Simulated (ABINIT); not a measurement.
# PbSe (Clausthalite): G0W0 with ABINIT, start to end, part 3 of 3

How does a plane-wave GW calculation on PbSe (Clausthalite) run from the first input to the gap?

ABINIT 10.8.3; PBE and many-body steps on it, plane waves. Known limits of the many-body steps: not at the basis limit; screening runs away on this mesh; bands may be inverted; screening head approximate; coarse k mesh.

So far. Step 4 (Empty states on the mesh, 4×4×4 mesh, 112 bands): On this mesh the gap is 0.172 eV. Step 5 (Screening, 4×4×4 mesh, 102 bands, screening to 98 eV): Local fields lower ε∞ by 6 %. The value itself is an artefact of the mesh, where one narrow direct gap carries too much weight.

## Step 6: Self-energy, 4×4×4 mesh, 102 bands, screening to 98 eV

The self-energy is evaluated for the states that the input lists, and the levels follow from it, in one-shot runs by the linearised quasiparticle equation.

This step: G0W0 on PBE with spin-orbit coupling, plane waves, norm-conserving pseudopotentials.

Input file run.abi:

```
acell 3*1.0 Angstrom
rprim 
  -0.000000000000 3.060650000000 3.060650000000
  3.060650000000 0.000000000000 3.060650000000
  3.060650000000 3.060650000000 -0.000000000000
ntypat 2
znucl 82 34
natom 2
typat 1 2
xred 
  0.000000000000 0.000000000000 0.000000000000
  0.500000000000 0.500000000000 0.500000000000
pp_dirpath "pseudos"
pseudos "Pb.upf, Se.upf"
ecut 48
nspinor 2
ngkpt 4 4 4
nshiftk 1
shiftk 0 0 0
kptopt 1
chksymbreak 0
istwfk *1
occopt 1
irdwfk 1
optdriver 4
nband 102
gwcalctyp 0
ecutsigx 48
symsigma 0
nkptgw 2
kptgw 
  0.5000000000 0.0000000000 0.0000000000
  0.0000000000 0.0000000000 0.0000000000
bdgw 
  43 50
  43 52
ecuteps 3.6
irdscr 1
ppmodel 1
indata_prefix "in"
outdata_prefix "out"
tmpdata_prefix "tmp"
```

Command:

```bash
$ OMP_NUM_THREADS=1 mpirun -n 4 abinit run.abi > log
```

Numbers of over 12 decimals in the logs are rounded to 6 here.

The log of the run:

```text
.Version 10.8.3 of ABINIT. v10.8.2 released Aug 2026.

 Symmetries : space group Fm -3 m (#225); Bravais cF (face-center cubic)
[... echo of the input left out ...]
== DATASET  1 ==================================================================
-   mpi_nproc: 4, omp_nthreads: 1 (-1 if OMP is not activated)

--- !DatasetInfo
iteration_state: {dtset: 1, }
dimensions: {natom: 2, nkpt: 8, mband: 102, nsppol: 1, nspinor: 2, nspden: 1, mpw: 6183, }
cutoff_energies: {ecut:  48.0, pawecutdg:  -1.0, }
electrons: {nelect:   4.60000000E+01, charge:   0.00000000E+00, occopt:   1.00000000E+00, tsmear:   1.00000000E-02, }

 SIGMA: Calculation of the GW corrections

 Based on a program developped by R.W. Godby, V. Olevano, G. Onida, and L. Reining.
 Incorporated in ABINIT by V. Olevano, G.-M. Rignanese, and M. Torrent.
.Using double precision arithmetic ; gwpc =  8

[... cell and pseudopotentials left out ...]
--------------------------------------------------------------------------------

 ==== K-mesh for the wavefunctions ====
 Number of points in the irreducible wedge :     8
[... list of points left out ...]
 Together with 48 symmetry operations and time-reversal symmetry
 yields    64 points in the full Brillouin Zone.

 ==== Q-mesh for screening function ====
 Number of points in the irreducible wedge :     8
[... list of points left out ...]
 Together with 48 symmetry operations and time-reversal symmetry
 yields    64 points in the full Brillouin Zone.

 vcoul_init : cutoff-mode = AUXILIARY_FUNCTION
 q-points for optical limit:   1
     1)      0.000010    0.000020    0.000030
 setmesh: FFT mesh size selected  =    54x   54x   54
          total number of points  =       157464

 Number of electrons calculated from density =   46.0000; Expected =   46.0000
 average of density, n =  0.118875
 r_s =    1.2617
 omega_plasma =   33.2584 [eV]

 === KS Band Gaps ===
  >>>> For spin  1
   Minimum direct gap =   0.1717 [eV], located at k-point      :   0.5000  0.0000  0.0000
   Fundamental gap    =   0.1717 [eV], Top of valence bands at :   0.5000  0.0000  0.0000
                                       Bottom of conduction at :   0.5000  0.0000  0.0000
 SIGMA fundamental parameters:
 PLASMON POLE MODEL  1
 number of plane-waves for SigmaX                 6183
 number of plane-waves for SigmaC and W            137
 number of plane-waves for wavefunctions          6183
 number of bands                                   102
 number of independent spin polarizations            1
 number of spinorial components                      2
 number of k-points in IBZ                           8
 number of q-points in IBZ                           8
 number of symmetry operations                      48
 number of k-points in BZ                           64
 number of q-points in BZ                           64
 number of frequencies for dSigma/dE                 9
 frequency step for dSigma/dE [eV]                0.25
 number of omega for Sigma on real axis              0
 max omega for Sigma on real axis  [eV]           0.00
 zcut for avoiding poles [eV]                     0.10

 EPSILON^-1 parameters (SCR file):
 dimension of the eps^-1 matrix on file            137
 dimension of the eps^-1 matrix used               137
 number of plane-waves for wavefunctions          6183
 number of bands                                   102
 number of q-points in IBZ                           8
 number of frequencies                               2
 number of real frequencies                          1
 number of imag frequencies                          1

 matrix elements of self-energy operator (all in [eV])

 Perturbative Calculation

--- !SelfEnergy_ee
iteration_state: {dtset: 1, }
kpoint     : [   0.500,    0.000,    0.000, ]
spin       : 1
KS_gap     :    0.172
QP_gap     :    0.351
Delta_QP_KS:    0.179
data: !SigmaeeData |
     Band     E0 <VxcDFT>   SigX SigC(E0)      Z dSigC/dE  Sig(E)    E-E0       E
       43   5.725 -13.805 -16.057   2.568   0.783  -0.277 -13.558   0.247   5.972
       44   5.725 -13.805 -16.057   2.568   0.783  -0.277 -13.558   0.247   5.972
       45   6.992 -11.067 -10.606  -0.029   0.810  -0.235 -10.717   0.351   7.343
       46   6.992 -11.067 -10.606  -0.029   0.810  -0.235 -10.716   0.351   7.343
       47   7.164 -14.484 -12.841  -0.978   0.796  -0.256 -13.954   0.530   7.694
       48   7.164 -14.484 -12.841  -0.978   0.796  -0.256 -13.954   0.529   7.694
       49   8.562 -10.671  -7.256  -3.035   0.810  -0.234 -10.363   0.308   8.871
       50   8.562 -10.671  -7.256  -3.035   0.810  -0.234 -10.363   0.308   8.871

--- !SelfEnergy_ee
iteration_state: {dtset: 1, }
kpoint     : [   0.000,    0.000,    0.000, ]
spin       : 1
KS_gap     :    4.834
QP_gap     :    5.447
Delta_QP_KS:    0.613
data: !SigmaeeData |
     Band     E0 <VxcDFT>   SigX SigC(E0)      Z dSigC/dE  Sig(E)    E-E0       E
       43   5.406 -13.418 -15.830   2.694   0.780  -0.282 -13.198   0.221   5.626
       44   5.406 -13.418 -15.830   2.695   0.780  -0.282 -13.198   0.221   5.626
[...]
48  10.240 -12.832  -8.321  -3.466   0.795  -0.259 -12.001   0.830  11.070
       49  12.605 -11.849  -6.924  -4.183   0.788  -0.268 -11.264   0.585  13.191
       50  12.605 -11.849  -6.924  -4.183   0.788  -0.268 -11.264   0.585  13.190
       51  12.605 -11.849  -6.938  -4.184   0.788  -0.269 -11.276   0.573  13.178
       52  12.605 -11.849  -6.938  -4.184   0.788  -0.269 -11.276   0.573  13.178

== END DATASET(S) ==============================================================
================================================================================

 -outvars: echo values of variables after computation  --------
           etotal      0.0000000000E+00
            nband         102
             nkpt           8
          spgroup         225
 [... the other variables as echoed above ...]

 Calculation completed.
```

It took 8 min on 4 MPI ranks of Intel Xeon Platinum 8259CL at 2.50GHz (Skylake/Cascade Lake), shared host; peak memory 3.2 GiB.

Numbers from this step:

| Property | Result |
| --- | --- |
| G0W0 gap on the points computed | 0.351 eV |
| starting gap on the mesh | 0.1717 eV |
| k of the valence top | 0.5, 0, 0 |
| k of the conduction bottom | 0.5, 0, 0 |
| Z at the valence top | 0.81 |
| Z at the conduction bottom | 0.796 |
| least direct G0W0 gap on the computed points | 0.351 eV |

The gap on the mesh goes from 0.17 eV to 0.35 eV, a correction of +0.18 eV.

Limits: finite bands, cutoff and mesh; bands may be inverted; screening head approximate; coarse k mesh. v1 is the top filled band, c1 the lowest empty one. The levels before and after the correction (eV, zero at the valence-band top of each column):

|  | conduction bottom | valence top |
| --- | --- | --- |
| Kohn-Sham | 0.17 | 0.00 |
| G0W0 | 0.35 | 0.00 |

|  | level | energy (eV) |
| --- | --- | --- |
| Kohn-Sham | (0.5 0 0) v4-v3 | -1.268 |
| Kohn-Sham | (0.5 0 0) v2-v1 | 0.000 |
| Kohn-Sham | (0.5 0 0) c1-c2 | 0.172 |
| Kohn-Sham | (0.5 0 0) c3-c4 | 1.570 |
| G0W0 | (0.5 0 0) v4-v3 | -1.371 |
| G0W0 | (0.5 0 0) v2-v1 | 0.000 |
| G0W0 | (0.5 0 0) c1-c2 | 0.351 |
| G0W0 | (0.5 0 0) c3-c4 | 1.528 |

## Step 7: Where the time went

Times are wall times on 4 MPI ranks of Intel Xeon Platinum 8259CL at 2.50GHz (Skylake/Cascade Lake), shared host. The host was busy with other work, so they are no guide to cost.

| step | time | share | memory (GiB) |
| --- | --- | --- | --- |
| ground state | 4.5 min | 13 % | 0.54 |
| bands along the symmetry lines | 6.5 min | 20 % | 0.67 |
| empty states on the mesh | 4.8 min | 14 % | 0.57 |
| screening | 9.3 min | 28 % | 3.5 |
| self-energy | 8 min | 24 % | 3.2 |

## Step 8: Results

| Item | Value |
| --- | --- |
| PBE gap | 0.17 eV, direct |
| G0W0 gap on the mesh | 0.35 eV |
| GW settings | 4×4×4 mesh, 102 bands, screening to 98 eV, Godby-Needs plasmon pole |
| known limits | not at the basis limit; screening runs away on this mesh; bands may be inverted; screening head approximate; coarse k mesh |

In words: G0W0 moves the gap on the mesh from 0.17 eV to 0.35 eV (+0.18 eV), with Z of 0.81 and 0.80 at the edges. Local fields lower the RPA ε∞ on this mesh from 1442.33 to 1356.82. Only 2 of the mesh's irreducible points were corrected, so a valley elsewhere could overtake. Bands and cutoff are finite, so the gap is not at the basis limit. The miss can reach some tenths of an eV and take either sign; the mesh is an error of its own. In the G0W0 run levels were corrected at 2 k points alone, so a gap called «on the mesh» is the least over those, and an edge elsewhere would be missed. The 4×4×4 mesh is coarse for this cell, which bears on the long-range parts of exchange and screening. On this mesh the RPA ε∞ passes 90, more than nearly any semiconductor shows; a coarse mesh does this where one point with a narrow direct gap carries much weight. The screening is then too strong, and the G0W0 gap should not be taken as the material's. With spin-orbit coupling the starting bands may be inverted, and one-shot GW on such a start is unreliable at the edges. The long-wavelength limit of the screening leaves out the non-local commutator, which shifts ε∞.

[Paths, hosts, dates, memory and timing lines, banners, echoed tables and standing remarks are left out of the program output.]

[Logs are printed without paths, hosts, clocks, repeated set-up lines and the standing remarks that a program may print on its own settings, such as how far it seeks lower states.]

[Runs of the session that timed out or met a known fault of the program may be left out.]

[Hosts, paths, dates, database ids (printed as entryN), source tags and the programs' standing remarks are cut or masked in the printed files.]

[G0W0 gaps are taken among the corrected bands and points alone; a level outside them can change the order at an edge.]

[Where the unnamed code stands beside ABINIT at settings called matched, ABINIT's density can come from a denser mesh and the files from another edition; pairs whose starting gaps differed by over 0.03 eV were left out, so agreement reads better than it is.]
